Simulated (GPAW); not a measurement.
# Dielectric function and optical constants of NbC (Niobocarbide)

Aim: the dielectric function of NbC (Niobocarbide), and the optical constants that follow from it.

Main program and level: GPAW 26.7.0; DFT, PBE, plane-wave PAW (GPAW data sets), scalar-relativistic, RPA, optical limit.

This is a report of a sequence of runs, with most program output left out.

**1. The structure**

The structure is cubic, space group Fm-3m (No. 225). Conventional cell: a = 4.469 Å, b = 4.469 Å, c = 4.469 Å, α = 90.00°, β = 90.00°, γ = 90.00°. Nb has 6 C at 2.23 Å nearest. Nearest to C lie 6 Nb at 2.23 Å. Farther neighbours are not listed.

**2. Ground state**

First the ground state: is it a metal or has it a gap?

This step: DFT, PBE, plane-wave PAW (GPAW data sets), scalar-relativistic, ground state (GPAW 26.7.0).

The input, gs.py:

```python
from ase import Atoms
from ase.dft.bandgap import bandgap
from gpaw import GPAW, PW, FermiDirac

atoms = Atoms(['Nb', 'C'],
              cell=[[0.000000000000, 2.234550000000, 2.234550000000],
                    [2.234550000000, 0.000000000000, 2.234550000000],
                    [2.234550000000, 2.234550000000, 0.000000000000]],
              scaled_positions=[[0.000000000000, 0.000000000000, 0.000000000000],
                                [0.500000000000, 0.500000000000, 0.500000000000]],
              pbc=[True, True, True])
atoms.calc = GPAW(mode=PW(500), xc='PBE', kpts={'size': (9, 9, 9), 'gamma': True},
                  occupations=FermiDirac(0.05), maxiter=150, txt='gs.txt')
print('energy (eV)', atoms.get_potential_energy())
print('Fermi level (eV)', atoms.calc.get_fermi_level())
print('valence electrons', atoms.calc.get_number_of_electrons())
print('gap (eV)', bandgap(atoms.calc, output=None)[0])
print('direct gap (eV)', bandgap(atoms.calc, direct=True, output=None)[0])
atoms.calc.write('gs.gpw')
```

The run is started by

```console
OMP_NUM_THREADS=1 python gs.py
```

Elapsed: 11 s, on 1 thread of Arm Neoverse V1, shared host; peak memory 0.14 GiB.

This step gave:

* energy: -20.69 eV
* Fermi energy: 13.27 eV
* electrons: 17

There are states at the Fermi level within the smearing, so the occupations stay smeared and the carriers get a Drude term.

**3. Bands for the response**

At the fixed density, many empty bands are solved on the mesh of the response, since the spectrum sums over them.

This step: DFT, PBE, plane-wave PAW (GPAW data sets), scalar-relativistic, bands at fixed density (GPAW 26.7.0).

The input, nscf.py:

```python
from ase.dft.bandgap import bandgap
from gpaw import GPAW, FermiDirac

calc = GPAW('gs.gpw').fixed_density(kpts={'size': (17, 17, 17), 'gamma': True}, nbands=34, convergence={'bands': 28},
                                    occupations=FermiDirac(0.05), txt='nscf.txt')
print('gap (eV)', bandgap(calc, output=None)[0])
print('direct gap (eV)', bandgap(calc, direct=True, output=None)[0])
print('top band over the Fermi level (eV)', min(calc.get_eigenvalues(kpt=k)[27] for k in range(len(calc.get_ibz_k_points()))) - calc.get_fermi_level())
calc.write('full.gpw', mode='all')
```

The run is started by

```console
OMP_NUM_THREADS=1 python nscf.py
```

It took 74 s on 1 thread; peak memory 0.21 GiB.

**4. Dielectric function, RPA**

Local fields let the induced charge screen the field inside the cell, which as a rule lowers ε, most along directions where the density is uneven.

This step: DFT, PBE, plane-wave PAW (GPAW data sets), scalar-relativistic, RPA, optical limit (GPAW 26.7.0).

The input, df.py:

```python
from gpaw.response.df import DielectricFunction

df = DielectricFunction('full.gpw', frequencies={'type': 'nonlinear', 'domega0': 0.03, 'omega2': 8},
                        ecut=50,
                        eta=0.15,
                        nbands=28,
                        rate=0.05,
                        txt='df.txt')
for direction in ['x']:
    df.get_dielectric_function(xc='RPA', direction=direction, filename=f'df_{direction}.csv')
```

The run is started by

```console
OMP_NUM_THREADS=1 python df.py
```

The job ended after 22 s (1 thread; peak memory 0.23 GiB).

Some rows of df_x.csv (energy; Re and Im without local fields; Re and Im with them):

```text
0.000000, 13805.875010, -0.000000, 13805.801102, -0.000000
0.460735, -127.131086, 43.286586, -127.208135, 43.286167
0.943989, -28.792678, 13.890228, -28.862255, 13.887849
1.451455, -3.195421, 9.218809, -3.258396, 9.209185
1.984998, 4.270257, 7.982269, 4.195999, 7.983564
2.546682, 6.458440, 9.370754, 6.366157, 9.372369
3.138794, 11.442839, 9.657547, 11.355617, 9.609897
3.763875, 5.096050, 13.245616, 5.154421, 13.316632
4.424758, 2.331848, 14.573893, 2.287238, 14.708951
5.124608, 1.206495, 10.628465, 1.043047, 10.663478
5.866977, 0.891204, 10.430666, 0.754073, 10.411861
6.655862, -1.740046, 8.590960, -1.815138, 8.517078
7.495775, 0.636416, 9.210384, 0.739900, 9.176637
8.391833, -2.660903, 4.612094, -2.765898, 4.750859
9.349861, -1.296182, 3.973638, -1.429567, 4.038191
10.376517, -1.445754, 4.682605, -1.657707, 4.831766
11.479449, -0.931742, 4.225132, -1.308396, 4.141408
12.667487, -1.211615, 2.540910, -1.552495, 2.295869
13.950874, -1.422802, 2.413841, -1.313359, 2.013431
```

The Im ε, E ∥ x has structure finer than the step of the table below, so its rows give means over 0.5 eV, whole bins alone (the curve runs from 0.305 to 14.0 eV). Peaks (eV: height): 3.59: 15.0, 4.29: 15.3, 7.67: 11.1.

Sum at mesh points, not converged in k. Im ε, E ∥ x against photon energy; means over each step:

photon energy (eV), Im ε, E ∥ x and a bar from the least value:
```
      1.0         14 ############################
      1.5          9 ################
      2.0          8 ###############
      2.5          9 ################
      3.0          9 #################
      3.5         14 ##############################
      4.0         14 ############################
      4.5         14 #############################
      5.0         11 #######################
      5.5         11 #####################
      6.0         10 ####################
      6.5          9 ##################
      7.0          7 #############
      7.5          9 #################
      8.0          7 ############
      8.5          5 #######
      9.0          4 #####
      9.5          4 #####
     10.0          5 ######
     10.5          4 ######
     11.0          4 ####
     11.5          4 #####
     12.0          3 ###
     12.5          2 #
     13.0          2 
     13.5          2
```

Values under 1 per cm are given as 1; sum at mesh points, not converged in k. The absorption coefficient, E ∥ x by photon energy:

photon energy (eV), log10 absorption coefficient, E ∥ x (1/cm) and a bar from the least value:
```
    0.492        5.7 ########
    1.010        5.7 #######
    1.486        5.6 ###
    1.985        5.5 
    2.508        5.6 ####
    3.018        5.6 ###
    3.510        5.9 #############
    3.980        5.9 ###############
    4.516        6.1 ####################
    4.981        6.1 ####################
    5.515        6.1 ######################
    6.021        6.1 #######################
    6.494        6.2 #########################
    6.985        6.2 ########################
    7.496        6.2 #########################
    8.026        6.3 #############################
    8.516        6.2 ##########################
    9.023        6.2 ##########################
    9.483        6.2 #########################
   10.026        6.2 ##########################
   10.519        6.3 #############################
   11.029        6.2 ###########################
   11.479        6.3 #############################
   12.023        6.3 ##############################
   12.504        6.3 ############################
   13.000        6.3 ############################
   13.512        6.3 ############################
```

Sum at mesh points, not converged in k. The loss function −Im 1/ε at q → 0, E ∥ x by energy loss; read off at these points:

energy loss (eV), loss function −Im 1/ε at q → 0, E ∥ x and a bar:
```
    0.500      0.003 
    0.750      0.009 #
    1.000      0.016 #
    1.250      0.062 #####
    1.500      0.104 ########
    1.697      0.126 ##########
    1.750      0.124 ##########
    2.000      0.097 ########
    2.250      0.080 ######
    2.500      0.070 ######
    2.750      0.069 #####
    3.000      0.053 ####
    3.250      0.043 ###
    3.500      0.053 ####
    3.750      0.065 #####
    4.000      0.063 #####
    4.250      0.060 #####
    4.500      0.070 ######
    4.750      0.079 ######
    5.000      0.090 #######
    5.250      0.092 #######
    5.500      0.094 #######
    5.750      0.098 ########
    6.000      0.096 ########
    6.250      0.092 #######
    6.500      0.103 ########
    6.750      0.118 #########
    7.000      0.135 ###########
    7.153      0.147 ############
    7.250      0.143 ############
    7.500      0.108 #########
    7.750      0.086 #######
    8.000      0.100 ########
    8.250      0.137 ###########
    8.500      0.169 ##############
    8.750      0.177 ##############
    9.000      0.188 ###############
    9.250      0.216 ##################
    9.500      0.231 ###################
    9.617      0.242 ####################
    9.750      0.237 ###################
   10.000      0.211 #################
   10.250      0.194 ################
   10.500      0.187 ###############
   10.750      0.218 ##################
   11.000      0.254 #####################
   11.250      0.248 ####################
   11.500      0.217 ##################
   11.750      0.194 ################
   12.000      0.203 ################
   12.250      0.229 ###################
   12.500      0.278 #######################
   12.750      0.298 ########################
   13.000      0.333 ###########################
   13.250      0.329 ###########################
   13.500      0.339 ############################
   13.686      0.368 ##############################
   13.750      0.360 #############################
```

Sum at mesh points, not converged in k. Reflectivity at normal incidence, E ∥ x against photon energy; read off at these points:

photon energy (eV), reflectivity at normal incidence, E ∥ x (%) and a bar from the least value:
```
    0.500       93.6 ##############################
    0.750       87.1 ###########################
    1.000       84.8 ##########################
    1.250       64.8 ################
    1.500       47.1 #######
    1.750       34.6 #
    2.000       32.2 
    2.250       33.2 #
    2.500       35.2 #
    2.750       32.7 
    3.000       34.3 #
    3.250       40.8 ####
    3.500       43.1 #####
    3.636       43.9 ######
    3.750       42.3 #####
    4.000       41.2 ####
    4.250       44.9 ######
    4.425       46.1 #######
    4.500       45.9 #######
    4.750       44.4 ######
    5.000       42.7 #####
    5.250       41.1 ####
    5.500       42.2 #####
    5.750       40.7 ####
    6.000       42.0 #####
    6.250       44.3 ######
    6.387       46.4 #######
    6.500       45.7 #######
    6.750       44.0 ######
    7.000       41.0 ####
    7.250       35.8 ##
    7.500       39.3 ####
    7.750       51.1 #########
    8.000       55.0 ###########
    8.250       50.4 #########
    8.500       44.7 ######
    8.750       42.5 #####
    9.000       43.0 #####
    9.250       38.4 ###
    9.500       36.4 ##
    9.750       32.7 
   10.000       34.2 #
   10.250       37.1 ##
   10.500       42.3 #####
   10.750       41.2 ####
   11.000       36.2 ##
   11.250       35.0 #
   11.500       37.4 ###
   11.750       43.8 ######
   12.000       47.3 #######
   12.181       47.9 ########
   12.250       47.6 ########
   12.500       44.7 ######
   12.750       41.8 #####
   13.000       39.2 ###
   13.250       38.5 ###
   13.500       40.4 ####
   13.750       37.5 ###
```

The Im ε, E ∥ x has structure finer than the step of the table below, so its rows give means over 0.25 eV, whole bins alone (the curve runs from 0.305 to 14.0 eV). Peaks (eV: height): without local fields 3.594: 15.0, 4.290: 15.2, 7.670: 11.0; with local fields 3.594: 15.0, 4.290: 15.3, 7.670: 11.1.

Sum at mesh points, not converged in k. The Im ε, E ∥ x by photon energy; means over each step:

| photon energy (eV) | without local fields | with local fields |
| --- | --- | --- |
| 0.50 | 42.6 | 42.6 |
| 0.75 | 26.1 | 26.1 |
| 1.00 | 12.1 | 12.1 |
| 1.25 | 8.79 | 8.78 |
| 1.50 | 8.95 | 8.95 |
| 1.75 | 7.89 | 7.90 |
| 2.00 | 7.97 | 7.98 |
| 2.25 | 8.43 | 8.43 |
| 2.50 | 9.11 | 9.11 |
| 2.75 | 8.25 | 8.23 |
| 3.00 | 8.52 | 8.49 |
| 3.25 | 12.3 | 12.2 |
| 3.50 | 14.8 | 14.7 |
| 3.75 | 13.6 | 13.7 |
| 4.00 | 13.1 | 13.2 |
| 4.25 | 14.9 | 15.0 |
| 4.50 | 13.9 | 14.0 |
| 4.75 | 12.4 | 12.5 |
| 5.00 | 11.1 | 11.2 |
| 5.25 | 10.7 | 10.8 |
| 5.50 | 10.6 | 10.6 |
| 5.75 | 10.2 | 10.2 |
| 6.00 | 10.4 | 10.4 |
| 6.25 | 10.7 | 10.7 |
| 6.50 | 9.46 | 9.37 |
| 6.75 | 8.19 | 8.11 |
| 7.00 | 7.28 | 7.20 |
| 7.25 | 7.19 | 7.09 |
| 7.50 | 9.29 | 9.26 |
| 7.75 | 10.0 | 10.1 |
| 8.00 | 6.73 | 6.88 |
| 8.25 | 4.96 | 5.11 |
| 8.50 | 4.59 | 4.72 |
| 8.75 | 4.61 | 4.71 |
| 9.00 | 4.21 | 4.29 |
| 9.25 | 3.97 | 4.04 |
| 9.50 | 3.86 | 3.93 |
| 9.75 | 4.02 | 4.11 |
| 10.00 | 4.46 | 4.58 |
| 10.25 | 4.67 | 4.81 |
| 10.50 | 4.24 | 4.39 |
| 10.75 | 3.53 | 3.66 |
| 11.00 | 3.42 | 3.48 |
| 11.25 | 3.73 | 3.72 |
| 11.50 | 4.20 | 4.11 |
| 11.75 | 4.01 | 3.90 |
| 12.00 | 3.25 | 3.13 |
| 12.25 | 2.72 | 2.57 |
| 12.50 | 2.45 | 2.26 |
| 12.75 | 2.50 | 2.24 |
| 13.00 | 2.47 | 2.17 |
| 13.25 | 2.62 | 2.23 |
| 13.50 | 2.52 | 2.05 |
| 13.75 | 2.55 | 2.05 |

At chosen wavelengths:

```csv
wavelength (nm),n,k,R (%),1/α
1550,1.71,6.676,86.8,18 nm
1064,1.16,3.689,74.5,23 nm
800,1.90,2.293,44.4,28 nm
532,2.89,1.439,32.8,29 nm
450,3.01,1.346,32.7,27 nm
405,3.43,1.252,35.2,26 nm
365,3.64,2.006,43.0,14 nm
```

A polished face would reflect 33 % of daylight and look grey (CIE x = 0.309, y = 0.329 under D65).

**5. Results**

**Reading.** At this level (PBE, RPA) NbC is a metal. The mesh is too coarse to trust the carriers' weight, the reflectivity or the colour to better than tens of per cent. A polished face would reflect 33 % of daylight and look grey (CIE x = 0.309, y = 0.329 under D65). The carriers' damping of 0.05 eV is typed, not computed; it shapes the response at the lowest energies. In this version of GPAW the matrix elements of the optical limit are incomplete, which can lower ε − 1 by up to a tenth where first-row anions or d states rule, and shift it by more in d metals. GPAW's carrier term has the form −ωp²/(ω + i·rate)², which damps like twice the rate and fails at low energy, so the curves leave the lowest energies out. The sum runs over mesh points 0.14 Å⁻¹ apart with no interpolation, so peaks are partly noise of the mesh, and the Drude plasma energy, a sum over the Fermi surface, isn't converged.

[Machine, clock and banner lines and Python warnings are left out of the logs.]

[Logs are printed without paths, hosts, clocks, repeated set-up lines and the standing remarks that a program may print on its own settings, such as how far it seeks lower states.]

[Hosts, paths, dates, database ids (printed as entryN), source tags and the programs' standing remarks are cut or masked in the printed files.]
